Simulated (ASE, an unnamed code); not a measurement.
## ScS/YS superlattice along [001] (96 atoms): cheaper and dearer calculations compared

One fixed geometry of ScS/YS superlattice along [001] (96 atoms) is solved on a ladder of settings. A setting counts as converged where the r.m.s. difference of forces stays under 1 % of the r.m.s. force.

Method: Kohn-Sham DFT, PBE, PAW (set soft_2), plane waves, in the unnamed code.

This is a report of a sequence of runs, with most program output left out.

The database entry behind the starting cell differs from later determinations by our own check (about 0.5 % short, Sc-poor sample), so it need not match the best structure at ambient conditions.

### 1. Starting point

The cell holds 96 atoms: 8 Sc, 48 S and 40 Y. Its edges and angles: a = 7.306 Å, b = 7.306 Å, c = 33.796 Å, α = 90.0°, β = 90.0°, γ = 90.0°. It derives from ScS and YS. Rock-salt lattice with in-plane constant 5.166 Å; 1 period of ScS and 5 of YS along [001], 2 x 2 in-plane cells; the two parts stretched along z by 1.0 and 1.1084; no plane holds both Sc and Y; not relaxed, displaced by a Gaussian of 0.02 Å. Regions: ScS, 16 atoms (8 Sc and 8 S); YS, 80 atoms (40 Y and 40 S).

Limits known from the start: The host structure and its lattice constant were typed by rule, without a check against the phase diagram.

### 2. Plane-wave single point

This run is the reference for what follows, at a cutoff of 420 eV.

File input.yaml:

```yaml
crystal:
  lattice:
    - [7.30583, 0.0, 0.0]
    - [0.0, 7.30583, 0.0]
    - [0.0, 0.0, 33.79596]
  atoms:
    - { symbol: Sc, position: [0.9963, 0.00076, 0.9999] }
    - { symbol: S, position: [0.24664, 0.74483, 0.99996] }
    - { symbol: Sc, position: [0.50154, 0.99817, 0.99953] }
    - { symbol: S, position: [0.74966, 0.74948, 0.00078] }
    - { symbol: Sc, position: [0.00014, 0.49801, 0.99993] }
    - { symbol: S, position: [0.24769, 0.25257, 0.00058] }
    - { symbol: Sc, position: [0.49919, 0.50151, 0.00043] }
    - { symbol: S, position: [0.74267, 0.24849, 0.99934] }
    - { symbol: Sc, position: [0.25167, 0.25466, 0.07577] }
    - { symbol: S, position: [0.50113, 0.99949, 0.07652] }
    - { symbol: Sc, position: [0.75003, 0.25074, 0.07765] }
    - { symbol: S, position: [0.00029, 0.00101, 0.07573] }
    - { symbol: "Y", position: [0.999, 0.99348, 0.15328] }
    - { symbol: S, position: [0.2491, 0.75183, 0.15193] }
    - { symbol: "Y", position: [0.50303, 0.00226, 0.15267] }
    - { symbol: S, position: [0.74399, 0.75238, 0.15288] }
    - { symbol: Sc, position: [0.24924, 0.74945, 0.07665] }
    - { symbol: S, position: [0.50209, 0.50238, 0.07663] }
    - { symbol: Sc, position: [0.75218, 0.75191, 0.07619] }
    - { symbol: S, position: [0.00208, 0.49848, 0.07657] }
    - { symbol: "Y", position: [0.9991, 0.49783, 0.15254] }
    - { symbol: S, position: [0.24698, 0.24886, 0.15324] }
    - { symbol: "Y", position: [0.50053, 0.4995, 0.15242] }
    - { symbol: S, position: [0.75178, 0.25428, 0.15224] }
    - { symbol: "Y", position: [0.24748, 0.24733, 0.23604] }
    - { symbol: S, position: [0.4982, 0.00039, 0.2379] }
    - { symbol: "Y", position: [0.7458, 0.24968, 0.23769] }
    - { symbol: S, position: [0.00274, 0.99864, 0.23919] }
    - { symbol: "Y", position: [0.99664, 0.99766, 0.32164] }
    - { symbol: S, position: [0.25123, 0.75008, 0.32054] }
    - { symbol: "Y", position: [0.49921, 0.00393, 0.32215] }
    - { symbol: S, position: [0.75559, 0.74775, 0.32198] }
    - { symbol: "Y", position: [0.24902, 0.75273, 0.23675] }
    - { symbol: S, position: [0.49898, 0.49857, 0.2378] }
    - { symbol: "Y", position: [0.74745, 0.7483, 0.23735] }
    - { symbol: S, position: [0.99836, 0.5008, 0.23605] }
    - { symbol: "Y", position: [0.99621, 0.49923, 0.32238] }
    - { symbol: S, position: [0.25169, 0.25047, 0.32306] }
    - { symbol: "Y", position: [0.5033, 0.49903, 0.3229] }
    - { symbol: S, position: [0.74922, 0.24975, 0.32161] }
    - { symbol: "Y", position: [0.25075, 0.25196, 0.40752] }
    - { symbol: S, position: [0.4993, 0.99781, 0.40637] }
    - { symbol: "Y", position: [0.74982, 0.25144, 0.40717] }
    - { symbol: S, position: [0.99487, 0.00116, 0.40646] }
    - { symbol: "Y", position: [0.00095, 0.00315, 0.49095] }
    - { symbol: S, position: [0.24535, 0.74789, 0.4916] }
    - { symbol: "Y", position: [0.50182, 0.99728, 0.49247] }
    - { symbol: S, position: [0.75193, 0.75048, 0.49198] }
    - { symbol: "Y", position: [0.24708, 0.75044, 0.40718] }
    - { symbol: S, position: [0.49977, 0.4993, 0.40701] }
    - { symbol: "Y", position: [0.75099, 0.75621, 0.40699] }
    - { symbol: S, position: [0.99805, 0.50025, 0.40638] }
    - { symbol: "Y", position: [0.99753, 0.49793, 0.49181] }
    - { symbol: S, position: [0.25044, 0.25097, 0.49192] }
    - { symbol: "Y", position: [0.49849, 0.49939, 0.49175] }
    - { symbol: S, position: [0.74962, 0.25031, 0.49167] }
    - { symbol: "Y", position: [0.24785, 0.25388, 0.5758] }
    - { symbol: S, position: [0.502, 0.99809, 0.57732] }
    - { symbol: "Y", position: [0.75004, 0.25138, 0.57719] }
    - { symbol: S, position: [0.00047, 0.99989, 0.57665] }
    - { symbol: "Y", position: [0.00221, 0.00266, 0.65994] }
    - { symbol: S, position: [0.25284, 0.75348, 0.66076] }
    - { symbol: "Y", position: [0.50043, 0.9994, 0.66159] }
    - { symbol: S, position: [0.74693, 0.75054, 0.66112] }
    - { symbol: "Y", position: [0.24985, 0.7459, 0.57635] }
    - { symbol: S, position: [0.49889, 0.49573, 0.57472] }
    - { symbol: "Y", position: [0.74985, 0.74941, 0.57524] }
    - { symbol: S, position: [3.0e-05, 0.50096, 0.57624] }
    - { symbol: "Y", position: [0.99664, 0.49186, 0.66223] }
    - { symbol: S, position: [0.24829, 0.2543, 0.66151] }
    - { symbol: "Y", position: [0.49835, 0.5037, 0.66026] }
    - { symbol: S, position: [0.75132, 0.24987, 0.66177] }
    - { symbol: "Y", position: [0.24979, 0.24548, 0.74673] }
    - { symbol: S, position: [0.49519, 0.99947, 0.74517] }
    - { symbol: "Y", position: [0.75672, 0.24984, 0.74639] }
    - { symbol: S, position: [0.99194, 0.00094, 0.74587] }
    - { symbol: "Y", position: [0.00485, 0.9987, 0.83026] }
    - { symbol: S, position: [0.24323, 0.75643, 0.83077] }
    [... 12 atom lines left out ...]
    - { symbol: "Y", position: [0.74708, 0.24925, 0.91531] }
    - { symbol: S, position: [0.00025, 0.00232, 0.91483] }
    - { symbol: "Y", position: [0.24645, 0.74645, 0.91517] }
    - { symbol: S, position: [0.49887, 0.49594, 0.91473] }
    - { symbol: "Y", position: [0.75147, 0.7454, 0.91544] }
    - { symbol: S, position: [0.99757, 0.49913, 0.91556] }
kpoints:
  mp_grid: { grid: [2, 2, 1] }
hamiltonian:
  xc: pbe
scf:
  occupations: { method: gaussian, width: 0.025 }
output:
  forces: true
  stress: true
  populations: true
  dos:
    method: { smearing: { sigma: 0.1 } }
    de: 0.1
    projected:
      site_lists:
        S: [S]
        Sc: [Sc]
        "Y": ["Y"]
        ScS: [0, 1, 2, 3, 4, 5, 6, 7, 8, 9, 10, 11, 16, 17, 18, 19]
        YS: [12, 13, 14, 15, 20, 21, 22, 23, 24, 25, 26, 27, 28, 29, 30, 31, 32, 33, 34, 35, 36, 37, 38, 39, 40, 41, 42, 43, 44, 45, 46, 47, 48, 49, 50, 51, 52, 53, 54, 55, 56, 57, 58, 59, 60, 61, 62, 63, 64, 65, 66, 67, 68, 69, 70, 71, 72, 73, 74, 75, 76, 77, 78, 79, 80, 81, 82, 83, 84, 85, 86, 87, 88, 89, 90, 91, 92, 93, 94, 95]
  eigenvalues: true
  write_density: true
  write_potential: true
  volumetric_format: npy
```

Launch:

```
$ dft run input.yaml --threads 4 --pin off --max-ram 8192MiB --backend cpu --events-out ev --progress --plain --runs-dir out
```

It took 3.6 min on 4 threads of Arm Neoverse V2, shared host; peak memory 6.1 GiB.

The program notes that it cut back its work space to fit the memory limit.

The run gave:

```
free energy                             : -214508.1648 eV
free energy per atom                    : -2234.4601 eV/atom
SCF cycles                              : 8
pressure                                : 13.7 GPa
r.m.s. force component                  : 0.3475 eV/Å
longest force                           : 1.244 eV/Å
Fermi energy                            : 13.3 eV
levels partly filled by over 2 per cent : 17
spilling of the projection              : 0.00533
```

The r.m.s. force component of 0.35 eV/Å and the pressure of 14 GPa set the scale for the differences below.

### 3. Dispersion D4

Semilocal functionals miss long-range dispersion, so a term for it is added. Such a term doesn't depend on the density, so the levels stay.

This step: Kohn-Sham DFT, PBE+D4, PAW (set soft_2), plane waves (unnamed code).

input.yaml, as its differences from that of step 2:

```diff
@@ -11,2 +11,3 @@
   xc: pbe
+  dispersion: d4
 scf:
@@ -18,3 +19,3 @@
   dos:
-    method: { smearing: { sigma: 0.1 } }
+    method: { smearing: { sigma: 0.08 } }
     de: 0.1
@@ -28,4 +29 @@
   eigenvalues: true
-  write_density: true
-  write_potential: true
-  volumetric_format: npy
```

Run time: 3.5 min. Hardware: 4 threads; peak memory 6.1 GiB; 13 min of CPU time.

Forces differ from the reference by 3.0 meV/Å r.m.s., 0.87 % of their size; the pressure by -3.4 GPa.

### 4. Cutoff 250 eV

The basis is cut, and this run measures the price in accuracy. It goes from 420 to 250 eV.

This step: Kohn-Sham DFT, PBE, PAW (set soft_2), plane waves (unnamed code).

input.yaml, as its differences from that of step 3:

```diff
@@ -11,3 +11,2 @@
   xc: pbe
-  dispersion: d4
 scf:
@@ -19,3 +18,3 @@
   dos:
-    method: { smearing: { sigma: 0.08 } }
+    method: { smearing: { sigma: 0.15 } }
     de: 0.1
@@ -29 +28,3 @@
   eigenvalues: true
+basis:
+  ecutwfc: "250 eV"
```

Run time: 1.8 min. Hardware: 4 threads; peak memory 5 GiB; 7 min of CPU time.

The program notes that the cutoff lies under the one recommended for these potentials.

Forces differ from the reference by 6.6 meV/Å r.m.s., 1.9 % of their size, over a tolerance of 1 %; the energy by +92 meV/atom. The setting is coarser than the default on purpose.

### 5. Cutoff 300 eV

A lower cutoff means fewer plane waves; the question is what that does to the forces. It goes from 420 to 300 eV.

input.yaml, as its differences from that of step 4:

```diff
@@ -18,3 +18,3 @@
   dos:
-    method: { smearing: { sigma: 0.15 } }
+    method: { smearing: { sigma: 0.08 } }
     de: 0.1
@@ -29,2 +29,2 @@
 basis:
-  ecutwfc: "250 eV"
+  ecutwfc: "300 eV"
```

Run time: 2.3 min. Hardware: 4 threads; peak memory 5.7 GiB; 8.8 min of CPU time.

Forces differ from the reference by 0.85 meV/Å r.m.s., 0.25 % of their size, well within a tolerance of 1 %; the energy by +10 meV/atom and the pressure by +0.034 GPa. The setting is coarser than the default on purpose.

### 6. Γ point alone

Dropping to Γ tests how far the cell itself samples the zone.

input.yaml, as its differences from that of step 5:

```diff
@@ -8,3 +8,3 @@
 kpoints:
-  mp_grid: { grid: [2, 2, 1] }
+  mp_grid: { grid: [1, 1, 1] }
 hamiltonian:
@@ -18,3 +18,3 @@
   dos:
-    method: { smearing: { sigma: 0.08 } }
+    method: { smearing: { sigma: 0.15 } }
     de: 0.1
@@ -28,3 +28 @@
   eigenvalues: true
-basis:
-  ecutwfc: "300 eV"
```

Run time: 39 s. Hardware: 4 threads; peak memory 2.7 GiB.

Forces differ from the reference by 101 meV/Å r.m.s., 29 % of their size, far over a tolerance of 1 %; the energy by -119 meV/atom and the pressure by +0.14 GPa. The setting is coarser than the default on purpose.

### 7. Cost against change

Each row is set against the plane-wave reference (Kohn-Sham DFT, PBE, PAW (set soft_2), plane waves; r.m.s. force component 0.347 eV/Å). Energies are set beside the reference only for runs with its functional, potentials and electron count. The program adds a Pulay correction for the finite basis to its stress, so pressure follows the cutoff otherwise than in a code without one. Times are for 4 threads of Arm Neoverse V2, shared host. The reference's time includes grids, which some other runs skip.

```csv
run,"Δ force, r.m.s. (meV/Å)",share of r.m.s. force (%),Δ energy (meV/atom),Δ pressure (GPa),cycles,time,host memory (GiB)
reference,-,-,-,-,8,3.6 min,6.1
dispersion D4,3.02,0.869,-,-3.40,8,3.5 min,6.1
cutoff 250 eV,6.64,1.91,92.0,0.0175,10,1.8 min,5.0
cutoff 300 eV,0.852,0.245,10.2,0.0337,9,2.3 min,5.7
Γ point alone,101,29.1,-119,0.136,12,39 s,2.7
```

### 8. The reference in detail

The comparisons rest on this run, so its electronic structure is set out here.

Length of the force by element:

```csv
element,coordination,atoms,mean length of the force (eV/Å),spread,least,most
S,all,48,0.557,0.289,0.158,1.24
Sc,all,8,0.328,0.119,0.151,0.554
Y,all,40,0.519,0.323,0.0747,1.19
```

Löwdin charges by element (they lack the spilled electrons, 0.045 e an atom on average):

```csv
element,coordination,atoms,mean charge (e),spread,least,most
S,all,48,-0.180,0.0802,-0.393,-0.101
Sc,all,8,0.530,0.0204,0.508,0.554
Y,all,40,0.219,0.0211,0.154,0.240
```

Charge against the make-up of the first shell:

```csv
Y neighbours of S,atoms,mean charge (e)
1,8,-0.351
5,8,-0.167
6,32,-0.141
```

By region:

```csv
region,atoms,mean length of the force (eV/Å)
ScS,16,0.568
YS,80,0.513
```

Density of states as counts of states in windows of 1 eV (from the Fermi level), total and the larger projections:

```csv
from (eV),to (eV),total,YS,S p,Y d,ScS,Sc d
-14,-13,10.4,10.2,0.0,0.4,0.1,0.0
-13,-8,0.0,0.0,0.0,0.0,0.0,0.0
-8,-7,7.5,6.2,4.5,1.7,1.3,0.2
-7,-6,64.9,52.8,44.0,10.6,12.0,1.5
-6,-5,109.8,93.2,79.7,21.8,16.0,3.1
-5,-4,93.1,76.2,71.2,16.1,16.4,3.2
-4,-3,12.7,11.3,11.7,0.5,1.3,0.1
-3,-2,4.2,3.5,0.1,3.4,0.5,0.4
-2,-1,9.7,7.6,0.5,7.2,1.6,1.5
-1,0,36.7,28.0,4.1,23.6,6.3,5.6
0,1,47.1,31.3,2.7,27.0,12.4,11.5
1,2,84.1,52.1,7.1,43.3,24.9,22.1
```

Between -26 and -14 eV lie 326 more states.

The stored curve holds about 675 of the 816 electrons; the rest, give or take the few that broadening carries across the Fermi level, lie in deeper levels below its range.

The levels nearest the highest filled one (over half full), pooled over k-points and spins:

```csv
level less the highest filled one (eV),occupation
-0.0272,1.88
-0.0266,1.87
-0.0236,1.82
-0.02,1.75
-0.0175,1.69
0,1.01
0.0015,0.943
0.0049,0.792
0.0067,0.717
0.0074,0.688
0.0108,0.55
0.0189,0.291
```

Planar average of the electrostatic potential energy along the normal, with the Fermi level as zero, after a running mean with a triangular window 4 Å wide at its base:

```csv
height (Å),potential energy (eV)
0.0,-8.09
1.0,-7.52
2.0,-7.83
2.8,-8.35
3.8,-8.33
4.8,-9.55
5.8,-8.74
6.8,-7.70
7.7,-9.33
8.6,-8.74
9.6,-7.56
10.6,-9.20
11.5,-8.54
12.5,-7.64
13.5,-9.37
14.4,-8.70
15.3,-7.65
16.3,-9.32
17.3,-8.53
18.3,-7.77
19.3,-9.43
20.1,-8.56
21.1,-7.65
22.1,-9.38
23.1,-8.39
24.1,-7.76
25.1,-9.46
25.9,-8.50
26.9,-7.73
27.9,-9.40
28.9,-8.24
29.9,-7.81
30.8,-9.49
31.7,-8.11
32.7,-6.78
33.7,-8.00
```

Electrostatic potential energy in the ca plane at fractional y = 0.000, with atoms of Sc and S and Y within 0.2 Å of it. With pseudopotentials it is smooth inside the atoms' cores, unlike the true potential.

Values in eV, 11 rows by 16 columns, each cell a mean:
```
-23   6 -20  -1 -13 -35   5  -5 -16   9 -27 -25   9 -17  -7   4
  6  13   9  12   8   1  12  12  10  13   3   4  13   8  11  12
 14  15  14  15  14  13  14  14  14  15  13  13  15  13  14  15
  9  14  11  13  10   6  13  13  12  14   8   8  14  11  13  13
-16   9 -15   1 -10 -29   7  -3 -11  10 -20 -19  10 -12  -2   7
-31   4 -21  -8 -20 -41   3 -12 -19   7 -33 -32   7 -19 -11   3
 -5  11  -5   7  -1 -15  10   3  -3  11 -11 -10  12  -4   4  10
 12  15  13  14  12  11  14  13  13  14  11  11  14  13  14  14
 13  15  14  14  13  12  14  14  13  15  12  13  15  13  14  14
  1  12   1  10   3  -8  11   7   1  12  -3  -2  13   4   9  10
-29   4 -22  -5 -17 -40   3 -10 -19   7 -32 -29   8 -19 -10   2
```
Columns run along c (16.0 Å, from fractional 0.00 to 0.47 of the cell; values clipped at the 3rd and 97th percentile), rows up along a (7.3 Å). Atoms in or near the plane, at fractional coordinates: S at (0.08, 0.50), S at (0.08, 0.00), Y at (0.15, 0.00), Y at (0.15, 0.50), S at (0.24, 0.50), S at (0.24, 0.00), Y at (0.32, 0.00), Y at (0.32, 0.50), S at (0.41, 0.50), S at (0.41, 0.99).

Valence density in the ca plane at fractional y = 0.000, with atoms of Sc and S and Y within 0.2 Å of it. It is the smooth field of the valence electrons, not physical close to the nuclei.

Ten steps, logarithmic in the rise over the least value, from '0' (0.1 e/Å³) to '9' (7.2 e/Å³), each cell a mean:
```
98534554553368886323555553247887522455454325
76323455542246764212455542135776412355554213
43112344321124442001344431013443201234432101
11000122210011211000122210001121000122221000
10000011100001110000011100000111000011110000
10000011110001110000111110000111000011110000
21001233321012321001233321001222100123321000
64212455532245653112455432124565311345543112
97423555553367876223555543236887522455554214
99634553554478886324553553247888622454354325
98524554553368886323554553247887522455554224
76323455542246764213455542125776412355553213
32111344321123432002344431012443101234432101
10000122210001110000122210001111000112221000
00000011000001110000111100000110000001110000
10000111100001110000112110000111000011110000
21001233321012321001233321001222100123321001
54212455432135653112455542124565211245543112
87423555543357875223555553236887422455554224
99634543553468887323552554247888622454354325
```
Columns run along c (16.0 Å, from fractional 0.00 to 0.47 of the cell), rows up along a (7.3 Å). Atoms in or near the plane, at fractional coordinates: S at (0.08, 0.50), S at (0.08, 0.00), Y at (0.15, 0.00), Y at (0.15, 0.50), S at (0.24, 0.50), S at (0.24, 0.00), Y at (0.32, 0.00), Y at (0.32, 0.50), S at (0.41, 0.50), S at (0.41, 0.99).

Mean Löwdin charges: S -0.18, Sc +0.53, Y +0.22 e (they miss 0.53 % of the electrons, so they add up to more than the cell's charge). The charge on S changes by +0.042 e for each Y neighbour that takes the place of another kind, on average. Within 0.4 eV of the Fermi level the largest share is Y d (65 % of the projected weight).

(Continued in part 2 of 2.)

[Logs are printed without paths, hosts, clocks, repeated set-up lines and the standing remarks that a program may print on its own settings, such as how far it seeks lower states.]

[Hosts, paths, dates, database ids (printed as entryN), source tags and the programs' standing remarks are cut or masked in the printed files.]
